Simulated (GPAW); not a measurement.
# Core-hole calculation of the Cu L₃ edge in Cu2WS4 (P-42m), part 3 of 3

What does one-electron theory with a core hole give for the Cu L₃ edge of Cu2WS4 (P-42m)?

GPAW 26.7.0; X-ray absorption from dipole matrix elements to empty bands, plane-wave PAW LDA.

So far. Step 6 (Spectrum with XCH, Cu atom 2): Against the first run the r.m.s. difference is 3 %. The highest intensity below 24 eV stays at 0.4 eV. Step 7 (Spectrum with HCH, Cu atom 2): Against the first run the r.m.s. difference is 20 %. The highest intensity below 24 eV goes from 0.4 eV (2.20) to 0.5 eV (3.07).

### 8. Cell without a hole, the energy reference

Level of this step: plane-wave PAW DFT, LDA, self-consistent field (GPAW).

The cell changes for the next run, so it gets a reference energy of its own.

File scf.py:

```python
import numpy as np
from ase import Atoms
from ase.parallel import parprint, paropen
from gpaw import GPAW, PW, FermiDirac, Mixer, MixerDif, setup_paths
from gpaw.test import gen
setup_paths.insert(0, '.')
gen('Cu', name='nch2p', xcname='LDA', corehole=(2, 1, 0), write_xml=True)
from gpaw.mpi import world
world.barrier()

atoms = Atoms('WCu2S4',
    cell=[[5.41400866, 0, 0],
     [0, 5.41400866, 0],
     [0, 0, 5.48392859]],
    scaled_positions=[[0, 0, 0],
     [0.5, 0, 0],
     [0, 0.5, 0],
     [0.76184706, 0.23815294, 0.23519038],
     [0.23815294, 0.23815294, 0.76480962],
     [0.76184706, 0.76184706, 0.76480962],
     [0.23815294, 0.76184706, 0.23519038]],
    pbc=True)
atoms.calc = calc = GPAW(legacy_gpaw=True, mode=PW(430), xc='LDA', setups={1: 'nch2p'},
    kpts={'size': (2, 2, 2), 'gamma': True}, occupations=FermiDirac(0.02),
    charge=0, mixer=Mixer(0.1, 5, 50), maxiter=150,
    convergence={'density': 0.0001}, txt='scf.txt')
energy = atoms.get_potential_energy() + calc.get_reference_energy()
ef = calc.get_fermi_level()
out = dict(energy=energy, fermi=ef, forces=atoms.get_forces().tolist())
parprint(f'all-electron energy {energy:.4f} eV, Fermi level {ef:.4f} eV')
ev = np.array([[calc.get_eigenvalues(k, s) for k in range(len(calc.get_ibz_k_points()))] for s in range(calc.get_number_of_spins())])
out['homo'], out['lumo'], out['counts'] = ev[ev < ef].max(), ev[ev > ef].min(), sorted(set((ev < ef).sum((0, 2)).tolist()))
out['filled'] = (ev[:, 0] < ef).sum(1).tolist()
import json
with paropen('out.json', 'w') as f:
    json.dump(out, f)
```

The run is started by

```bash
> OMP_NUM_THREADS=1 mpirun -n 4 gpaw python scf.py
```

Numbers of over 12 decimals in the logs are rounded to 6 here.

The log of the run:

```text
Input parameters:
  convergence: {density: 0.0001}
  kpts: {gamma: True,
         size: (2, 2, 2)}
  maxiter: 150
  mixer: {backend: pulay,
          beta: 0.1,
          method: separate,
          nmaxold: 5,
          weight: 50}
  mode: {ecut: 430.0,
         name: pw}
  occupations: {fixmagmom: False,
                name: fermi-dirac,
                width: 0.02}
  setups: {1: nch2p}

Initialize ...

[...]
*s    :     0.821514
4p(0) :    -0.028757     1.001617
*p    :     0.971243
3d(10):    -0.195673     0.277238
*d    :     0.804327
--------------------------------

Diagonalizing with gridspacing h=0.050

state   all-electron     PAW
-------------------------------
4s:      -0.178486    -0.178572
4p:      -0.028757    -0.028678
3d:      -0.195673    -0.196155
*f:                    0.071609
-------------------------------
all-electron energy -571760.1493 eV, Fermi level 4.0836 eV
[key lines of the parts left out:]
Converged after 16 iterations.
Dipole moment: (-0.000000, -0.000000, -0.000000) |e|*Ang
Free energy:    -43.513176
Fermi level: 4.08360
```

It took 7.2 s on 4 MPI ranks of Intel Xeon 6975P-C (Granite Rapids), shared host; peak memory 0.23 GiB; 28 s of CPU time.

Reference energy: -571760.149 eV with the cores included.

### 9. Spectrum with FCH, Cu atom 2

A smaller cell brings the holes closer; here they are 5.4 Å apart.

Changed against the first core-hole run: supercell atoms from 14 to 7.

File xas.py:

```python
import numpy as np
from ase import Atoms
from ase.parallel import parprint, paropen
from gpaw import GPAW, PW, FermiDirac, Mixer, MixerDif, setup_paths
from gpaw.test import gen
setup_paths.insert(0, '.')
gen('Cu', name='fch2p', xcname='LDA', corehole=(2, 1, 1), write_xml=True)
from gpaw.mpi import world
world.barrier()

atoms = Atoms('WCu2S4',
    cell=[[5.41400866, 0, 0],
     [0, 5.41400866, 0],
     [0, 0, 5.48392859]],
    scaled_positions=[[0, 0, 0],
     [0.5, 0, 0],
     [0, 0.5, 0],
     [0.76184706, 0.23815294, 0.23519038],
     [0.23815294, 0.23815294, 0.76480962],
     [0.76184706, 0.76184706, 0.76480962],
     [0.23815294, 0.76184706, 0.23519038]],
    pbc=True)
atoms.calc = calc = GPAW(legacy_gpaw=True, mode=PW(430), xc='LDA', setups={1: 'fch2p'},
    kpts={'size': (2, 2, 2), 'gamma': True}, occupations=FermiDirac(0.02),
    charge=0, mixer=Mixer(0.1, 5, 50), maxiter=150,
    convergence={'density': 0.0001}, txt='scf.txt')
energy = atoms.get_potential_energy() + calc.get_reference_energy()
ef = calc.get_fermi_level()
out = dict(energy=energy, fermi=ef, forces=atoms.get_forces().tolist())
parprint(f'all-electron energy {energy:.4f} eV, Fermi level {ef:.4f} eV')
ev = np.array([[calc.get_eigenvalues(k, s) for k in range(len(calc.get_ibz_k_points()))] for s in range(calc.get_number_of_spins())])
out['homo'], out['lumo'], out['counts'] = ev[ev < ef].max(), ev[ev > ef].min(), sorted(set((ev < ef).sum((0, 2)).tolist()))
out['filled'] = (ev[:, 0] < ef).sum(1).tolist()

from ase.units import Ha
from gpaw.xas import dipole_matrix_elements
nb = int(calc.get_number_of_electrons() / 2) + 104
top, nb = nb, nb + 8 + nb // 12
nscf = calc.fixed_density(kpts={'size': (3, 3, 3), 'gamma': True}, nbands=nb,
    convergence={'bands': top, 'eigenstates': 1e-5}, maxiter=60, txt='nscf.txt')
cell = atoms.cell.array
ops = [cell.T @ U.T @ np.linalg.inv(cell.T) for U in nscf.wfs.kd.symmetry.op_scc]
filled = [30]  # bands filled in the ground state, by spin
E = np.arange(-6, 34, 0.1)
fwhm = np.interp(E, [4, 25], [0.9, 3.5])
Y, X, zero, highest = 0, 0, 1e9, 1e9
for spin in range(nscf.get_number_of_spins()):
    wfs = nscf.wfs
    A = dipole_matrix_elements(wfs.setups[1])
    eps = np.zeros((wfs.kd.nibzkpts, nb))
    d = np.zeros((3, A.shape[1], wfs.kd.nibzkpts, nb), complex)
    for kpt in wfs.kpt_u:
        if kpt.s == spin and 1 in kpt.P_ani:
            eps[kpt.k] = kpt.eps_n * Ha
            d[:, :, kpt.k] = (kpt.weight * wfs.nspins / 2) ** 0.5 * np.inner(A, kpt.P_ani[1])
    world.sum(eps)
    world.sum(d)
    T = np.einsum('amkn,bmkn->abkn', d, d.conj()).real
    T = sum(np.einsum('ai,ijkn,bj->abkn', R, T, R) for R in ops) / len(ops)
    empty = np.ones_like(eps, bool) & (np.arange(nb) >= filled[spin])
    zero, highest = min(zero, eps[empty].min()), min(highest, eps[:, top - 1].min())
    lines = [(eps, T, empty)] if spin == 0 else lines + [(eps, T, empty)]
for eps, T, empty in lines:
    f = np.einsum('aakn->akn', T).reshape(3, -1)
    x = eps.ravel() - zero
    w = np.interp(x, E, fwhm) / 2.35482
    g = np.exp(-0.5 * ((E[:, None] - x) / w) ** 2) / (w * (2 * np.pi) ** 0.5)
    Y = Y + (f * empty.ravel()) @ g.T
    X = X + (f * ~empty.ravel()) @ g.T
out.update(E=E.round(2).tolist(), xas=Y.tolist(), xes=X.tolist(), zero=zero, valid=highest - zero, nk=len(eps), nb=nb)
for i in range(0, len(E), 10):
    parprint(f'{E[i]:7.2f}', *(f'{v:10.3e}' for v in Y[:, i]))
import json
with paropen('out.json', 'w') as f:
    json.dump(out, f)
```

The run is started by

```bash
> OMP_NUM_THREADS=1 mpirun -n 4 gpaw python xas.py
```

The log of the run:

```text
Input parameters:
  convergence: {density: 0.0001}
  kpts: {gamma: True,
         size: (2, 2, 2)}
  maxiter: 150
  mixer: {backend: pulay,
          beta: 0.1,
          method: separate,
          nmaxold: 5,
          weight: 50}
  mode: {ecut: 430.0,
         name: pw}
  occupations: {fixmagmom: False,
                name: fermi-dirac,
                width: 0.02}
  setups: {1: fch2p}

Initialize ...

[...]
*d    :     0.235492
--------------------------------

Diagonalizing with gridspacing h=0.050

state   all-electron     PAW
-------------------------------
4s:      -0.509468    -0.509609
4p:      -0.289416    -0.289516
3d:      -0.764508    -0.764965
*f:                   -0.018941
-------------------------------
all-electron energy -570826.0737 eV, Fermi level 3.8709 eV
[...]
32.00  6.116e-05  6.280e-05  6.372e-05
  33.00  6.203e-05  6.213e-05  6.392e-05
[key lines of the parts left out:]
Converged after 21 iterations.
Dipole moment: (-0.000000, -0.000000, -0.000000) |e|*Ang
Free energy:    -54.489524
Fermi level: 3.87095
```

Wall time 18 s (4 MPI ranks); peak memory 0.3 GiB; 70 s of CPU time.

```
E (eV)  first run  this run
  -2.0       0.00      0.00
  -1.0       0.01      0.02
   0.0       1.47      1.19
   1.0       1.29      1.46
   2.0       0.36      0.60
   3.0       0.38      0.31
   4.0       0.57      0.47
   5.0       1.07      0.99
   6.0       1.01      0.99
   7.0       1.29      1.24
   8.0       1.13      1.29
   9.0       0.90      0.94
  10.0       0.95      0.98
  11.0       0.97      1.04
  12.0       0.94      0.92
  13.0       0.93      0.88
  14.0       0.96      0.93
  15.0       1.00      1.08
  16.0       1.02      1.13
  17.0       1.10      1.04
  18.0       1.18      1.07
  19.0       1.22      1.22
  20.0       1.29      1.34
  21.0       1.35      1.40
  22.0       1.39      1.42
  23.0       1.37      1.39
  24.0       1.32      1.34
  25.0       1.26      1.28
  26.0       1.21      1.22
  27.0       1.21      1.22
  28.0       1.25      1.29
  29.0       1.31      1.36
  30.0       1.36      1.41
  31.0       1.40      1.44
  32.0       1.44      1.45
```

The scaled spectrum changes by 11 % r.m.s. The highest intensity below 24 eV goes from 0.4 eV (2.20) to 0.5 eV (1.60).

The photon energy of the zero moves by -0.25 eV.

### 10. What the core hole does

Both curves are counted from their own zero, so only the shift of weight within the empty states shows.

```
E (eV)  no hole   FCH
  -2.0     0.00  0.00
  -1.0     0.02  0.01
   0.0     2.14  1.47
   1.0     3.47  1.29
   2.0     0.49  0.36
   3.0     0.28  0.38
   4.0     0.51  0.57
   5.0     1.12  1.07
   6.0     1.04  1.01
   7.0     1.26  1.29
   8.0     1.09  1.13
   9.0     0.79  0.90
  10.0     0.87  0.95
  11.0     0.84  0.97
  12.0     0.74  0.94
  13.0     0.70  0.93
  14.0     0.74  0.96
  15.0     0.82  1.00
  16.0     0.79  1.02
  17.0     0.72  1.10
  18.0     0.77  1.18
  19.0     0.86  1.22
  20.0     0.93  1.29
  21.0     0.96  1.35
  22.0     0.97  1.39
  23.0     0.96  1.37
  24.0     0.93  1.32
  25.0     0.88  1.26
  26.0     0.83  1.21
  27.0     0.83  1.21
  28.0     0.88  1.25
  29.0     0.92  1.31
  30.0     0.95  1.36
  31.0     0.97  1.40
  32.0     0.99  1.44
```

With each curve scaled to its own mean, the area from −2 to 6 eV with the hole is 5.7 against 8.7, and the centre of weight from −1 to 20 eV moves by +2.1 eV (first and strongest maxima below 20 eV: 0.6 eV (4.17), 5.2 eV (1.14) and 7.1 eV (1.27) without the hole, 0.4 eV (2.20), 5.2 eV (1.09) and 7.2 eV (1.30) with it): the weight at the onset falls.

### 11. What came out

```
absorber and edge                               : Cu L₃, atom 2 of the ground-state input (counted from 1)
surroundings                                    : 4 S at 2.31 Å (tetrahedral, site symmetry 222)
highest intensity below 24 eV                   : 0.4 eV above the zero, height 2.20
photon energy of the zero, with the added terms : 930.1 eV (raw 938.6 eV; uncertain by a few eV)
```

The Cu L₃ edge of atom 2, with 4 S at 2.31 Å (tetrahedral, site symmetry 222), has its highest intensity of the first 24 eV at 0.4 eV above the zero, near 930 eV in photon energy (uncertain by a few eV), 2.2 times the mean level of the first 20 eV (Gaussian full width 0.9 eV up to 4 eV, rising linearly to 3.5 eV at 25 eV). With each curve scaled to its own mean, the area from −2 to 6 eV with the hole is 5.7 against 8.7, and the centre of weight from −1 to 20 eV moves by +2.1 eV (first and strongest maxima below 20 eV: 0.6 eV (4.17), 5.2 eV (1.14) and 7.1 eV (1.27) without the hole, 0.4 eV (2.20), 5.2 eV (1.09) and 7.2 eV (1.30) with it): the weight at the onset falls. Changing the core hole to XCH alters the shape by 3 % r.m.s., so the result is insensitive to this choice. Changing the core hole from full to half alters the shape by 20 % r.m.s., a modest effect on the whole. Changing the supercell atoms from 14 to 7 alters the shape by 11 % r.m.s., a modest effect on the whole. At the Cu L₃ edge of atom 2 polarisation matters most near 2.7 eV, where the curves differ by 0.3 on this scale. Only the L₃ part is meant: spin–orbit coupling of the core level isn't computed and the L₂ copy isn't added. The mesh is coarse (0.38 Å⁻¹ between points), so small maxima may be mesh ripples. Lifetime broadening is put in by hand, and intensities beyond about 20 eV depend on it and on the partial waves. The structure is a computed Materials Project entry and may be a hypothetical form.

[Banner, clock and machine lines of the logs are left out without a mark of their own.]

[Logs are printed without paths, hosts, clocks, repeated set-up lines and the standing remarks that a program may print on its own settings, such as how far it seeks lower states.]

[Hosts, paths, dates, database ids (printed as entryN), source tags and the programs' standing remarks are cut or masked in the printed files.]

[Lists of maxima count a maximum above −3 eV only where it reaches 4 % of the highest in the window and stands out from its surroundings by 2 % of it (1.5 % where it reaches 55 %); shoulders and weaker maxima are passed over, and of the rest the first, up to two pre-edge ones and the few strongest are named.]
